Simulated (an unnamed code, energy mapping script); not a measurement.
# EuP: J from the energies of magnetic orders, part 3 of 3

Aim: the exchange couplings of EuP from the energies of a few collinear orders, and the ordering temperature that they give.

PBE with U on Eu f by linear response, ortho-atomic projectors; plane waves, U on orthogonalised atomic orbitals unless named otherwise, collinear spin, no spin–orbit coupling.

So far. Step 10 (Parallel start in cell D (6 atoms)): The run ends ferromagnetic. For each magnetic atom its energy differs from the parallel run of the first cell by 0.56 meV, an error that one common reference would have brought in. Step 11 (Uncompensated ++− start in cell D (6 atoms)): The run ends ferrimagnetic, 7.99 meV a magnetic atom below the parallel order of its cell (energies taken at zero occupation width, not the printed F).

**12. Parallel start in cell E (6 atoms)**

Level of this step: PBE with U = 7.3 eV on Eu f, ortho-atomic projectors (unnamed code).

The parallel order again, as the reference for this cell.

This run holds the same structure in another cell (b 5.916 → 4.183 Å, c 7.246 → 9.354 Å, α 114.1 → 102.9°, β 106.8 → 102.9°).

input.yaml

```yaml
crystal:
  lattice:
    - [0.0, 2.958073339, 2.958073339]
    - [0.0, 2.958073339, -2.958073339]
    - [-8.874220017, -2.958073339, 0.0]
  atoms:
    - { symbol: Eu, position: [0.0, 0.0, 0.0], spin: 7.0 }
    - { symbol: Eu, position: [0.333333333, 0.333333333, 0.666666667], spin: 7.0 }
    - { symbol: Eu, position: [0.666666667, 0.666666667, 0.333333333], spin: 7.0 }
    - { symbol: P, position: [0.833333333, 0.833333333, 0.666666667] }
    - { symbol: P, position: [0.166666667, 0.166666667, 0.333333333] }
    - { symbol: P, position: [0.5, 0.5, 0.0] }
magnetization:
  spin_polarized: true
kpoints:
  mp_grid: { grid: [10, 10, 10] }
hamiltonian:
  xc: pbe
  hubbard:
    sites:
      - { species: Eu, l: f, u_eff: 7.3 }
      - { site: 0, l: f, u_eff: 7.3, starting_ns: [{ spin: up, occupation_matrix: eu1_major }, { spin: down, occupation_matrix: eu1_minor }] }
      - { site: 1, l: f, u_eff: 7.3, starting_ns: [{ spin: up, occupation_matrix: eu1_major }, { spin: down, occupation_matrix: eu1_minor }] }
      - { site: 2, l: f, u_eff: 7.3, starting_ns: [{ spin: up, occupation_matrix: eu1_major }, { spin: down, occupation_matrix: eu1_minor }] }
    projectors: ortho-atomic
    occupation_matrices:
      eu1_major:
        matrix:
          - [0.965, 0.0, 0.0, 0.0, 0.0, 0.0, 0.0]
          - [0.0, 0.98, 0.0, 0.0, 0.0, 0.011, 0.0]
          - [0.0, 0.0, 0.98, 0.0, 0.0, 0.0, -0.011]
          - [0.0, 0.0, 0.0, 0.988, 0.0, 0.0, 0.0]
          - [0.0, 0.0, 0.0, 0.0, 0.996, 0.0, 0.0]
          - [0.0, 0.011, 0.0, 0.0, 0.0, 0.974, 0.0]
          - [0.0, 0.0, -0.011, 0.0, 0.0, 0.0, 0.974]
      eu1_minor:
        matrix:
          - [0.002, 0.0, 0.0, 0.0, 0.0, 0.0, 0.0]
          - [0.0, 0.001, 0.0, 0.0, 0.0, -0.001, 0.0]
          - [0.0, 0.0, 0.001, 0.0, 0.0, 0.0, 0.001]
          - [0.0, 0.0, 0.0, 0.001, 0.0, 0.0, 0.0]
          - [0.0, 0.0, 0.0, 0.0, 0.001, 0.0, 0.0]
          - [0.0, -0.001, 0.0, 0.0, 0.0, 0.002, 0.0]
          - [0.0, 0.0, 0.001, 0.0, 0.0, 0.0, 0.002]
scf:
  occupations: { method: fermi_dirac, width: 0.1 }
output:
  eigenvalues: true
```

Launch:

```console
$ dft run input.yaml --threads 4 --pin off --max-ram 8192MiB --backend cpu --events-out ev --progress --plain --runs-dir out
```

Numbers of over 12 decimals in the logs are rounded to 6 here.

What it wrote:

```text
[...]
Crystal: 6 atoms, lattice volume = 155.302 Å³
Basis set: ecut = 420 eV, 3001 PW (Γ)
Bands: 53, of which v1, the nominal top of the filled ones, is band 33 counted from 1 (32 counted from 0)
Symmetry: 24 space group operations
k-points: 171 of 1000
[...]
Starting moments: Σ|m| = 21 μB on 3 of 6 sites
[...]
k-point 0 ↑: bands = [... 29 lower, 7.3499, 7.3502, 7.3502, 7.3502, 7.3502, 7.3511, 7.3511, 7.5761, ... 16 higher]
  k-point 1 ↑: bands = [... 29 lower, 7.3370, 7.3370, 7.3486, 7.3496, 7.3496, 7.3637, 7.3637, 7.5250, ... 16 higher]
  k-point 2 ↑: bands = [... 29 lower, 7.3262, 7.3262, 7.3446, 7.3451, 7.3451, 7.3758, 7.3758, 7.4899, ... 16 higher]
  k-point 170 ↓: bands = [... 29 lower, 14.7094, 14.7461, 14.7636, 14.7636, 16.1179, 16.1179, 16.7642, 16.7648, ... 16 higher]
Occupation matrices written to <dir>
[key lines of the parts left out:]
SCF converged after 18 iterations
Magnetization: 20.0598 μB (43.0299 up, 22.9701 down)
Free energy (F): -28570.330584 eV
Fermi energy:    8.637621 eV
```

Run time: 2.7 min. Hardware: 4 threads of Arm Neoverse V1, shared host; peak memory 2.3 GiB.

The run ends ferromagnetic. For each magnetic atom its energy differs from the parallel run of the first cell by 0.61 meV, an error that one common reference would have brought in.

**13. Run 10 (uncompensated ++−; cell E, 6 atoms)**

This order reverses 5.33 of the 12 neighbours at 4.18 Å, 1.33 of the 6 neighbours at 5.92 Å and 16 of the 24 neighbours at 7.25 Å, counted for an average magnetic atom.

Changes to input.yaml since step 12:

```diff
@@ -8,3 +8,3 @@
     - { symbol: Eu, position: [0.333333333, 0.333333333, 0.666666667], spin: 7.0 }
-    - { symbol: Eu, position: [0.666666667, 0.666666667, 0.333333333], spin: 7.0 }
+    - { symbol: Eu, position: [0.666666667, 0.666666667, 0.333333333], spin: -7.0 }
     - { symbol: P, position: [0.833333333, 0.833333333, 0.666666667] }
@@ -23,3 +23,3 @@
       - { site: 1, l: f, u_eff: 7.3, starting_ns: [{ spin: up, occupation_matrix: eu1_major }, { spin: down, occupation_matrix: eu1_minor }] }
-      - { site: 2, l: f, u_eff: 7.3, starting_ns: [{ spin: up, occupation_matrix: eu1_major }, { spin: down, occupation_matrix: eu1_minor }] }
+      - { site: 2, l: f, u_eff: 7.3, starting_ns: [{ spin: up, occupation_matrix: eu1_minor }, { spin: down, occupation_matrix: eu1_major }] }
     projectors: ortho-atomic
```

What it wrote:

```text
[...]
Crystal: 6 atoms, lattice volume = 155.302 Å³
Basis set: ecut = 420 eV, 3001 PW (Γ)
Bands: 53, of which v1, the nominal top of the filled ones, is band 33 counted from 1 (32 counted from 0)
Symmetry: 8 space group operations
k-points: 171 of 1000
[...]
Starting moments: Σ|m| = 21 μB on 3 of 6 sites
[...]
k-point 0 ↑: bands = [... 29 lower, 7.3435, 7.6098, 9.0403, 9.0403, 9.3533, 9.3533, 10.0127, 10.0352, ... 16 higher]
  k-point 1 ↑: bands = [... 29 lower, 7.3425, 7.6259, 9.0453, 9.0453, 9.3581, 9.3581, 9.8546, 9.9974, ... 16 higher]
  k-point 2 ↑: bands = [... 29 lower, 7.3394, 7.6773, 9.0590, 9.0590, 9.3727, 9.3727, 9.4858, 9.9082, ... 16 higher]
  k-point 170 ↓: bands = [... 29 lower, 9.0839, 9.1060, 9.9526, 11.5349, 11.9345, 14.0143, 14.3284, 14.3450, ... 16 higher]
Occupation matrices written to <dir>
[key lines of the parts left out:]
SCF converged after 18 iterations
Magnetization: 6.6904 μB (36.3452 up, 29.6548 down)
Free energy (F): -28570.341121 eV
Fermi energy:    8.657918 eV
```

Elapsed: 2.1 min, on 4 threads; peak memory 2.4 GiB; 7.3 min of CPU time.

The run ends ferrimagnetic, 2.97 meV a magnetic atom below the parallel order of its cell (energies taken at zero occupation width, not the printed F).

**14. From energies to couplings**

Each energy difference is a sum of couplings weighted by the pairs that the order reverses. A few near shells are fitted to the differences by least squares. Energies are those extrapolated to zero occupation width, not the free energies F.

The orders side by side; each is measured from the parallel order in the same cell and on the same mesh:

| order | atoms | energy (meV a magnetic atom) | moments (μB) | moments kept as typed | opposed neighbours at 4.18, 5.92, 7.25 Å |
| --- | --- | --- | --- | --- | --- |
| parallel in cell A | 4 | 0.00 | 6.75 | yes | 0, 0, 0 |
| compensated +− in cell A | 4 | -15.32 | 6.79 | yes | 6, 6, 12 |
| parallel in cell B | 4 | 0.00 | 6.75 | yes | 0, 0, 0 |
| compensated +− in cell B | 4 | -1.29 | 6.77 | yes | 8, 0, 16 |
| parallel in cell C | 6 | 0.00 | 6.75 | yes | 0, 0, 0 |
| uncompensated ++− in cell C | 6 | -17.02 | 6.77 to 6.78 | yes | 4, 4, 12 |
| parallel in cell D | 6 | 0.00 | 6.75 | yes | 0, 0, 0 |
| uncompensated ++− in cell D | 6 | -7.99 | 6.77 to 6.79 | yes | 6.67, 2.67, 8 |
| parallel in cell E | 6 | 0.00 | 6.75 | yes | 0, 0, 0 |
| uncompensated ++− in cell E | 6 | -2.97 | 6.77 to 6.78 | yes | 5.33, 1.33, 16 |

Couplings from the energies, with E = −Σ J e·e over ordered pairs:

| pair | distance (Å) | neighbours | J (meV) |
| --- | --- | --- | --- |
| Eu–Eu | 4.18 | 12 | 0.169 |
| Eu–Eu | 5.92 | 6 | -1.47 |
| Eu–Eu | 7.25 | 24 | -0.101 |

Adding the shell at 8.37 Å gives 0.20, -1.5, -0.095 and -0.11 meV.

Limits of this fit: it misses the energies by up to 4.2 meV, so no temperature is drawn; it ranks the two lowest orders otherwise than their energies do.

**15. Against another level**

The first set of orders, under PBE+U (6 eV), took 69 min of CPU time summed over its finished orders (seed run apart), these 67 min, beside 36 min for the response run.

| quantity | this set | first set |
| --- | --- | --- |
| J at 4.18 Å, meV | 0.169 | 0.200 |
| J at 5.92 Å, meV | -1.47 | -1.72 |
| J at 7.25 Å, meV | -0.101 | -0.0884 |

The coupling that led in the first set goes from -1.72 to -1.47 meV.

**16. Summary of results**

| Quantity | Value |
| --- | --- |
| lowest order tried | uncompensated ++− in cell C |
| largest fitted value, Eu–Eu at 5.92 Å | -1.47 meV |

Of the orders tried, EuP prefers the order “uncompensated ++− in cell C” under PBE+U (7.3 eV, computed), with 4 of 12 neighbours at 4.18 Å, 4 of 6 neighbours at 5.92 Å and 12 of 24 neighbours at 7.25 Å opposed. The coupling at 5.92 Å is 0.85 times that of the first set, at 1.5 times the CPU time. The largest fitted coupling is the Eu–Eu pair at 5.92 Å, antiferromagnetic at -1.5 meV. The orders also reverse pairs at 8.37 Å, which are not fitted, so the fitted values hold their part too. With 5 differences for 3 couplings the fit misses by 4.2 meV at most, which is not small: farther shells, terms beyond the Heisenberg form or the mesh can cause that. In the fitted orders moments change by up to 0.57 % against the parallel run of the same cell, so their size stays put. Every order is gapless on its mesh at this level. In a metal exchange reaches farther, and a short model of fixed moments is less apt.

[Logs and program files are shortened in this print: banners, set-up blocks, solver, clock and traceback lines can be left out without a mark of their own.]

[Logs are printed without paths, hosts, clocks, repeated set-up lines and the standing remarks that a program may print on its own settings, such as how far it seeks lower states.]

[Hosts, paths, dates, database ids (printed as entryN), source tags and the programs' standing remarks are cut or masked in the printed files.]

[Where a cell is said to come from a database of computed structures, the database is the Materials Project.]
